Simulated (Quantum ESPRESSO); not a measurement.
# BP (F-43m): thermal conductivity from displaced supercells, part 2 of 5

Wanted: κ(T) of BP with its sensitivity to mesh, solver and scattering.

Quantum ESPRESSO 7.5; DFT LDA, scalar-relativistic, plane waves, GBRV ultrasoft pseudopotentials.

So far. Step 2 (Probe on a coarse mesh): The start is under -4.8 GPa at this level and looks like an insulator or semiconductor on this mesh.

## (3) Relaxation

The vibrations must be taken about the equilibrium of this functional, not about the starting cell, so the structure is relaxed.

Input file relax.in:

```
 &control
    calculation='vc-relax',
    prefix='x',
    outdir='./tmp',
    pseudo_dir='./pseudo',
    tprnfor=.true.,
    tstress=.true.,
    forc_conv_thr=2.0d-05,
    etot_conv_thr=1.0d-07,
    nstep=40,
 /
 &system
    ibrav=0,
    nat=2,
    ntyp=2,
    ecutwfc=40.0,
    ecutrho=240.0,
    occupations='fixed',
    nbnd=6,
 /
 &electrons
    conv_thr=1.0d-11,
    mixing_beta=0.7,
    electron_maxstep=100,
 /
 &ions
 /
 &cell
    press_conv_thr=0.1,
 /
ATOMIC_SPECIES
 B      10.8100  B.upf
 P      30.9738  P.upf
CELL_PARAMETERS angstrom
     0.000000000    2.269000000    2.269000000
     2.269000000    0.000000000    2.269000000
     2.269000000    2.269000000    0.000000000
ATOMIC_POSITIONS crystal
 B      0.000000000   0.000000000   0.000000000
 P      0.250000000   0.250000000   0.250000000
K_POINTS automatic
 10 10 10 0 0 0
```

Command:

```bash
OMP_NUM_THREADS=1 mpirun -n 8 pw.x -nk 8 -in relax.in > relax.out
```

Output:

```text
[banner, memory and clock lines left out]
Program PWSCF v.7.5

     Message from routine setup:
     using ibrav=0 with symmetry is DISCOURAGED, use correct ibrav instead

     G-vector sticks info

     bravais-lattice index     =            0
     lattice parameter (alat)  =       6.0638  a.u.
     unit-cell volume          =     157.6631 (a.u.)^3
     number of atoms/cell      =            2
     number of atomic types    =            2
     number of electrons       =         8.00
     number of Kohn-Sham states=            6
     kinetic-energy cutoff     =      40.0000  Ry
     charge density cutoff     =     240.0000  Ry
     scf convergence threshold =      1.0E-11
     mixing beta               =       0.7000
     number of iterations used =            8  plain     mixing
     energy convergence thresh.=      1.0E-07
     force convergence thresh. =      2.0E-05
     press convergence thresh. =      1.0E-01
     Exchange-correlation=  SLA  PZ   NOGX NOGC
                           (   1   1   0   0   0   0   0)
     nstep                     =           40

     celldm(1)=   6.063849  celldm(2)=   0.000000  celldm(3)=   0.000000
     celldm(4)=   0.000000  celldm(5)=   0.000000  celldm(6)=   0.000000

     crystal axes: (cart. coord. in units of alat)
               a(1) = (   0.000000   0.707107   0.707107 )
               a(2) = (   0.707107   0.000000   0.707107 )
               a(3) = (   0.707107   0.707107   0.000000 )

     reciprocal axes: (cart. coord. in units 2 pi/alat)
               b(1) = ( -0.707107  0.707107  0.707107 )
               b(2) = (  0.707107 -0.707107  0.707107 )
               b(3) = (  0.707107  0.707107 -0.707107 )

     PseudoPot. # 1 for B  read from file:
     ./pseudo/B.upf
     Pseudo is Ultrasoft + core correction, Zval =  3.0
     Using radial grid of  781 points,  4 beta functions with:
                l(1) =   0
                l(2) =   0
                l(3) =   1
                l(4) =   1
     Q(r) pseudized with  8 coefficients,  rinner =    1.100   1.100   1.100

     PseudoPot. # 2 for P  read from file:
     ./pseudo/P.upf
     Pseudo is Ultrasoft + core correction, Zval =  5.0
     Using radial grid of  903 points,  6 beta functions with:
                l(1) =   0
                l(2) =   0
                l(3) =   1
                l(4) =   1
                l(5) =   2
                l(6) =   2
     Q(r) pseudized with  8 coefficients,  rinner =    1.300   1.300   1.300
                                                       1.300   1.300

     atomic species   valence    mass     pseudopotential
     B                 3.00    10.81000     B ( 1.00)
     P                 5.00    30.97380     P ( 1.00)

     24 Sym. Ops. (no inversion) found

   Cartesian axes

     site n.     atom                  positions (alat units)
         1        B      tau(   1) = (   0.0000000   0.0000000   0.0000000  )
         2        P      tau(   2) = (   0.3535534   0.3535534   0.3535534  )

     number of k points=    47
                       cart. coord. in units 2pi/alat
        k(    1) = (   0.0000000   0.0000000   0.0000000), wk =   0.0020000
        k(    2) = (   0.0707107   0.0707107  -0.0707107), wk =   0.0160000
        k(    3) = (   0.1414214   0.1414214  -0.1414214), wk =   0.0160000
        k(    4) = (   0.2121320   0.2121320  -0.2121320), wk =   0.0160000
        k(    5) = (   0.2828427   0.2828427  -0.2828427), wk =   0.0160000
        k(    6) = (  -0.3535534  -0.3535534   0.3535534), wk =   0.0080000
        k(    7) = (   0.1414214  -0.0000000   0.0000000), wk =   0.0120000
        k(    8) = (   0.2121320   0.0707107  -0.0707107), wk =   0.0480000
        k(    9) = (   0.2828427   0.1414214  -0.1414214), wk =   0.0480000
        k(   10) = (   0.3535534   0.2121320  -0.2121320), wk =   0.0480000
        k(   11) = (  -0.2828427  -0.4242641   0.4242641), wk =   0.0480000
        k(   12) = (  -0.2121320  -0.3535534   0.3535534), wk =   0.0480000
        k(   13) = (  -0.1414214  -0.2828427   0.2828427), wk =   0.0480000
        k(   14) = (  -0.0707107  -0.2121320   0.2121320), wk =   0.0480000
        k(   15) = (   0.0000000  -0.1414214   0.1414214), wk =   0.0240000
        k(   16) = (   0.2828427  -0.0000000   0.0000000), wk =   0.0120000
[...]
Dense  grid:     9841 G-vectors     FFT dimensions: (  30,  30,  30)

     Smooth grid:     5329 G-vectors     FFT dimensions: (  25,  25,  25)

     Initial potential from superposition of free atoms

     starting charge       7.9996, renormalised to       8.0000
     Starting wfcs are    8 randomized atomic wfcs

     per-process dynamical memory:    16.6 Mb

     Self-consistent Calculation

     iteration #  1     ecut=    40.00 Ry     beta= 0.70
     Davidson diagonalization with overlap
     ethr =  1.00E-02,  avg # of iterations =  3.1

     total energy              =     -21.96988349 Ry
     estimated scf accuracy    <       0.16159585 Ry

     iteration #  2     ecut=    40.00 Ry     beta= 0.70
     Davidson diagonalization with overlap
     ethr =  2.02E-03,  avg # of iterations =  2.0

     total energy              =     -22.00445994 Ry
     estimated scf accuracy    <       0.02812577 Ry

     iteration #  3     ecut=    40.00 Ry     beta= 0.70
     Davidson diagonalization with overlap
     ethr =  3.52E-04,  avg # of iterations =  2.0

     total energy              =     -22.00928067 Ry
     estimated scf accuracy    <       0.00036211 Ry

     iteration #  4     ecut=    40.00 Ry     beta= 0.70
     Davidson diagonalization with overlap
     ethr =  4.53E-06,  avg # of iterations =  5.9

     total energy              =     -22.00954886 Ry
     estimated scf accuracy    <       0.00015669 Ry

     iteration #  5     ecut=    40.00 Ry     beta= 0.70
     Davidson diagonalization with overlap
     ethr =  1.96E-06,  avg # of iterations =  2.4

     total energy              =     -22.00959793 Ry
     estimated scf accuracy    <       0.00000759 Ry

     iteration #  6     ecut=    40.00 Ry     beta= 0.70
     Davidson diagonalization with overlap
     ethr =  9.49E-08,  avg # of iterations =  5.5

     total energy              =     -22.00961503 Ry
     estimated scf accuracy    <       0.00000010 Ry

     iteration #  7     ecut=    40.00 Ry     beta= 0.70
     Davidson diagonalization with overlap
     ethr =  1.25E-09,  avg # of iterations =  6.3

     total energy              =     -22.00961532 Ry
     estimated scf accuracy    <       0.00000016 Ry

     iteration #  8     ecut=    40.00 Ry     beta= 0.70
     Davidson diagonalization with overlap
[...]
l(2) =   0
                l(3) =   1
                l(4) =   1
     Q(r) pseudized with  8 coefficients,  rinner =    1.100   1.100   1.100

     PseudoPot. # 2 for P  read from file:
     ./pseudo/P.upf
     Pseudo is Ultrasoft + core correction, Zval =  5.0
     Using radial grid of  903 points,  6 beta functions with:
                l(1) =   0
                l(2) =   0
                l(3) =   1
                l(4) =   1
                l(5) =   2
                l(6) =   2
     Q(r) pseudized with  8 coefficients,  rinner =    1.300   1.300   1.300
                                                       1.300   1.300

     atomic species   valence    mass     pseudopotential
     B                 3.00    10.81000     B ( 1.00)
     P                 5.00    30.97380     P ( 1.00)

     24 Sym. Ops. (no inversion) found

   Cartesian axes

     site n.     atom                  positions (alat units)
         1        B      tau(   1) = (  -0.0000000  -0.0000000   0.0000000  )
         2        P      tau(   2) = (   0.3500677   0.3500677   0.3500677  )

     number of k points=    47
                       cart. coord. in units 2pi/alat
[...]
k(   40) = (   0.0000000  -0.2856591   0.4284886), wk =   0.0480000
        k(   41) = (  -0.1428295  -0.5713181   0.7141477), wk =   0.0480000
        k(   42) = (  -0.0714148  -0.4999034   0.6427329), wk =   0.0960000
        k(   43) = (   0.0000000  -0.4284886   0.5713181), wk =   0.0480000
        k(   44) = (  -0.7141477   0.1428295  -0.0000000), wk =   0.0240000
        k(   45) = (  -0.1428295  -0.4284886   0.7141477), wk =   0.0480000
        k(   46) = (  -0.0714148  -0.3570738   0.6427329), wk =   0.0480000
        k(   47) = (  -0.7141477   0.2856591   0.0000000), wk =   0.0240000

     Dense  grid:     9577 G-vectors     FFT dimensions: (  30,  30,  30)

     Smooth grid:     5209 G-vectors     FFT dimensions: (  25,  25,  25)

     Initial potential from superposition of free atoms

     starting charge       7.9996, renormalised to       8.0000
     Starting wfcs are    8 randomized atomic wfcs

     per-process dynamical memory:    21.9 Mb

     Self-consistent Calculation

[...]
c_bands:  1 eigenvalues not converged
[...]
total energy              =     -22.01038614 Ry
[...]
iteration #  5     ecut=    40.00 Ry     beta= 0.70
     Davidson diagonalization with overlap
     ethr =  6.00E-07,  avg # of iterations =  2.1

     total energy              =     -22.01039677 Ry
     estimated scf accuracy    <       0.00000046 Ry

     iteration #  6     ecut=    40.00 Ry     beta= 0.70
     Davidson diagonalization with overlap
     ethr =  5.77E-09,  avg # of iterations =  5.8

     total energy              =     -22.01039769 Ry
     estimated scf accuracy    <       0.00000005 Ry

     iteration #  7     ecut=    40.00 Ry     beta= 0.70
     Davidson diagonalization with overlap
     ethr =  6.02E-10,  avg # of iterations =  2.9

     total energy              =     -22.01039770 Ry
     estimated scf accuracy    <          5.5E-09 Ry

     iteration #  8     ecut=    40.00 Ry     beta= 0.70
     Davidson diagonalization with overlap
     ethr =  6.94E-11,  avg # of iterations =  3.4

     total energy              =     -22.01039770 Ry
     estimated scf accuracy    <          1.7E-11 Ry

     iteration #  9     ecut=    40.00 Ry     beta= 0.70
     Davidson diagonalization with overlap
     ethr =  2.08E-13,  avg # of iterations =  7.9

     total energy              =     -22.01039770 Ry
     estimated scf accuracy    <          1.8E-11 Ry

     iteration # 10     ecut=    40.00 Ry     beta= 0.70
     Davidson diagonalization with overlap
     ethr =  2.08E-13,  avg # of iterations =  1.0

     total energy              =     -22.01039770 Ry
     estimated scf accuracy    <          3.4E-11 Ry

     iteration # 11     ecut=    40.00 Ry     beta= 0.70
     Davidson diagonalization with overlap
     ethr =  2.08E-13,  avg # of iterations =  2.0

     total energy              =     -22.01039770 Ry
     estimated scf accuracy    <          6.0E-13 Ry

     iteration # 12     ecut=    40.00 Ry     beta= 0.70
     Davidson diagonalization with overlap
     ethr =  1.00E-13,  avg # of iterations =  1.1

     End of self-consistent calculation

          k = 0.0000 0.0000 0.0000 (   645 PWs)   bands (ev):

[...]
k = 0.0000-0.1428 0.1428 (   654 PWs)   bands (ev):

[...]
k = 0.2857 0.0000-0.0000 (   653 PWs)   bands (ev):

[...]
k = 0.3571 0.0714-0.0714 (   650 PWs)   bands (ev):

[...]
k = 0.4285 0.1428-0.1428 (   655 PWs)   bands (ev):

[...]
k = 0.0000-0.2857 0.2857 (   642 PWs)   bands (ev):

[...]
k = 0.4285-0.0000 0.0000 (   644 PWs)   bands (ev):

[...]
k = 0.4999 0.0714-0.0714 (   652 PWs)   bands (ev):

[...]
k = 0.5713 0.0000-0.0000 (   660 PWs)   bands (ev):

[...]
k = 0.0000-0.5713 0.5713 (   648 PWs)   bands (ev):

[...]
k =-0.7141 0.0000 0.0000 (   652 PWs)   bands (ev):

[...]
k = 0.2857 0.1428-0.0000 (   648 PWs)   bands (ev):

[...]
k = 0.3571 0.2142-0.0714 (   644 PWs)   bands (ev):

[...]
k =-0.2142-0.3571 0.4999 (   658 PWs)   bands (ev):

[...]
k = 0.4285 0.1428-0.0000 (   652 PWs)   bands (ev):

[...]
k =-0.2142-0.4999 0.6427 (   661 PWs)   bands (ev):

[...]
k =-0.1428-0.4285 0.5713 (   664 PWs)   bands (ev):

[...]
k =-0.0714-0.3571 0.4999 (   658 PWs)   bands (ev):

[...]
k = 0.0000-0.2857 0.4285 (   651 PWs)   bands (ev):

[...]
k =-0.1428-0.5713 0.7141 (   660 PWs)   bands (ev):

[...]
k =-0.0714-0.4999 0.6427 (   658 PWs)   bands (ev):

[...]
k = 0.0000-0.4285 0.5713 (   662 PWs)   bands (ev):

    -1.3665   1.4245   2.9523   5.4300  12.7021  16.6118

          k =-0.7141 0.1428-0.0000 (   662 PWs)   bands (ev):

    -1.1664   0.9390   4.6001   4.6299  11.7370  12.1316

          k =-0.1428-0.4285 0.7141 (   656 PWs)   bands (ev):

    -1.8708   1.9041   3.6019   4.9832  13.9582  15.0601

          k =-0.0714-0.3571 0.6427 (   656 PWs)   bands (ev):

    -1.2753   1.3960   3.3482   4.5952  14.2276  15.6659

          k =-0.7141 0.2857 0.0000 (   662 PWs)   bands (ev):

    -0.9902   1.2839   3.7130   3.8718  13.9610  14.8039

     highest occupied, lowest unoccupied level (ev):     9.4194   10.5700

!    total energy              =     -22.01039770 Ry
     estimated scf accuracy    <          3.9E-15 Ry

     The total energy is the sum of the following terms:
     one-electron contribution =       6.97390761 Ry
     hartree contribution      =       1.23247976 Ry
     xc contribution           =      -9.02460883 Ry
     ewald contribution        =     -21.19217624 Ry

     convergence has been achieved in  12 iterations

     Forces acting on atoms (cartesian axes, Ry/au):

     atom    1 type  1   force =     0.00000000    0.00000000   -0.00000000
     atom    2 type  2   force =    -0.00000000   -0.00000000    0.00000000

     Total force =     0.000000     Total SCF correction =     0.000000

     Computing stress (Cartesian axis) and pressure

          total   stress  (Ry/bohr**3)                   (kbar)     P=       -0.10
  -0.00000069   0.00000000   0.00000000           -0.10        0.00        0.00
   0.00000000  -0.00000069   0.00000000            0.00       -0.10        0.00
   0.00000000   0.00000000  -0.00000069            0.00        0.00       -0.10

     XML data file, charge density, pseudopotentials, collected wavefunctions
```

It took 3.5 s on 8 MPI ranks of Arm Neoverse V2, shared host; 27 s of CPU time.

The steps of the relaxation:

```tsv
step	energy less that of the first step (eV)	largest force (eV/Å)	volume (Å³)
1	0.0000	0.0000	23.36
2	-0.0105	0.0000	22.78
3	-0.0108	0.0000	22.67
4	-0.0108	0.0000	22.68
5	-0.0106	0.0000	22.68
```

```tsv
conventional cell, symmetrised	before	after	change
a (Å)	4.538	4.493	-1.0 %
b (Å)	4.538	4.493	-1.0 %
c (Å)	4.538	4.493	-1.0 %
volume (Å³/atom)	11.68	11.34	-2.9 %
```

The relaxed structure:

```cif
data_structure
_symmetry_space_group_name_H-M 'P 1'
_symmetry_Int_Tables_number 1
_cell_length_a 3.1772
_cell_length_b 3.1772
_cell_length_c 3.1772
_cell_angle_alpha 60.000
_cell_angle_beta 60.000
_cell_angle_gamma 60.000
_cell_volume 22.68
loop_
_atom_site_label
_atom_site_type_symbol
_atom_site_fract_x
_atom_site_fract_y
_atom_site_fract_z
_atom_site_occupancy
B1 B 0.00000 0.00000 0.00000 1
P2 P 0.25000 0.25000 0.25000 1
```

Numbers from this step:

* volume per atom: 11.34 Å³
* pressure: -0.01 GPa
* gap on the k-mesh: 1.151 eV

After the last step pw.x solved the final cell once more on a basis chosen for it, which moves the energy without moving the atoms.

(Part 2 of 5 ends here.)

[Logs are printed without paths, hosts, clocks, repeated set-up lines and the standing remarks that a program may print on its own settings, such as how far it seeks lower states.]

[Hosts, paths, dates, database ids (printed as entryN), source tags and the programs' standing remarks are cut or masked in the printed files.]

[A step with changed settings may run another functional than the one named; its input shows which.]

[Of the runs on displaced cells, only some may be shown.]
